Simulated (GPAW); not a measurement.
The O K edge of atom 3 in Cs2O (R-3m), with 6 Cs at 2.86 Å (octahedral, site symmetry -3m), was computed in 2 ways: full core hole (charged cell) and no core hole. Program and functional: GPAW, LDA, Gaussian full width 0.9 eV up to 4 eV, rising linearly to 3.5 eV at 25 eV; cells of 3 and 9 atoms (the run without a hole in the smaller).

Each run is counted from its own lowest empty level or Fermi level and scaled to a mean of 1 over its first 20 eV.

```csv
E (eV),run 1,run 2
-2.00,0.00,0.00
-1.25,0.00,0.00
-0.50,0.00,0.00
0.25,0.05,0.03
1.00,0.56,0.31
1.75,1.18,0.86
2.50,1.43,0.94
3.25,0.77,0.64
4.00,1.03,1.19
4.75,1.08,1.10
5.50,1.09,1.39
6.25,1.58,1.85
7.00,1.82,1.70
7.75,1.55,1.07
8.50,1.15,0.69
9.25,0.74,0.77
10.00,0.75,1.09
10.75,0.97,1.13
11.50,1.05,0.97
12.25,0.99,0.95
13.00,0.93,1.03
13.75,0.92,1.09
14.50,0.92,1.09
15.25,0.90,1.01
16.00,0.87,0.93
16.75,0.87,0.95
17.50,0.90,1.02
18.25,0.92,1.05
19.00,0.89,1.01
19.75,0.83,0.93
20.50,0.77,0.84
21.25,0.74,0.81
22.00,0.72,0.85
22.75,0.74,0.90
23.50,0.76,0.92
24.25,0.77,0.89
25.00,0.74,0.83
25.75,0.69,0.78
26.50,0.64,0.76
27.25,0.63,0.78
28.00,0.65,0.83
28.75,0.68,0.89
29.50,0.71,0.92
30.25,0.72,0.90
31.00,0.71,0.86
31.75,0.68,0.81
```

Q: Which run is which?

Run 1: no core hole (area from −2 to 6 eV 5.6, main maxima 2.4 eV (1.43), 4.4 eV (1.19), 6.9 eV (1.83) and 11.5 eV (1.05)). Run 2: full core hole (charged cell) (area from −2 to 6 eV 5.0, main maxima 2.2 eV (1.03), 4.2 eV (1.25), 6.5 eV (1.90), 10.4 eV (1.15) and 14.2 eV (1.10)). With each curve scaled to its own mean, the area from −2 to 6 eV with the hole is 5.0 against 5.6, and the centre of weight from −1 to 20 eV moves by +0.6 eV (first and strongest maxima below 20 eV: 2.4 eV (1.43), 4.4 eV (1.19) and 6.9 eV (1.83) without the hole, 2.2 eV (1.03), 4.2 eV (1.25), 6.5 eV (1.90) and 10.4 eV (1.15) with it): the weight at the onset falls, probably as the absorber's own filled states drop away from the neighbours' empty ones and mix less with them.

Wall times of the underlying runs (GPAW, LDA, Cs2O, cutoff 500 eV), all on 4 MPI ranks of Arm Neoverse V2, shared host:

| run | atoms | k-mesh | spectrum's k-mesh | empty bands | core hole | wall time |
| --- | --- | --- | --- | --- | --- | --- |
| SCF | 3 | 7×7×7 | – | – | – | 43 s |
| core-level spectrum | 3 | 7×7×7 | 5×5×5 | 62 | – | 90 s |
| core-level spectrum | 9 | 2×2×2 | 3×3×3 | 180 | FCH | 2.7 min |

[Banner, clock and machine lines of the logs are left out without a mark of their own.]

[Logs are printed without paths, hosts, clocks, repeated set-up lines and the standing remarks that a program may print on its own settings, such as how far it seeks lower states.]

[Hosts, paths, dates, database ids (printed as entryN), source tags and the programs' standing remarks are cut or masked in the printed files.]

[Lists of maxima count a maximum above −3 eV only where it reaches 4 % of the highest in the window and stands out from its surroundings by 2 % of it (1.5 % where it reaches 55 %); shoulders and weaker maxima are passed over, and of the rest the first, up to two pre-edge ones and the few strongest are named.]
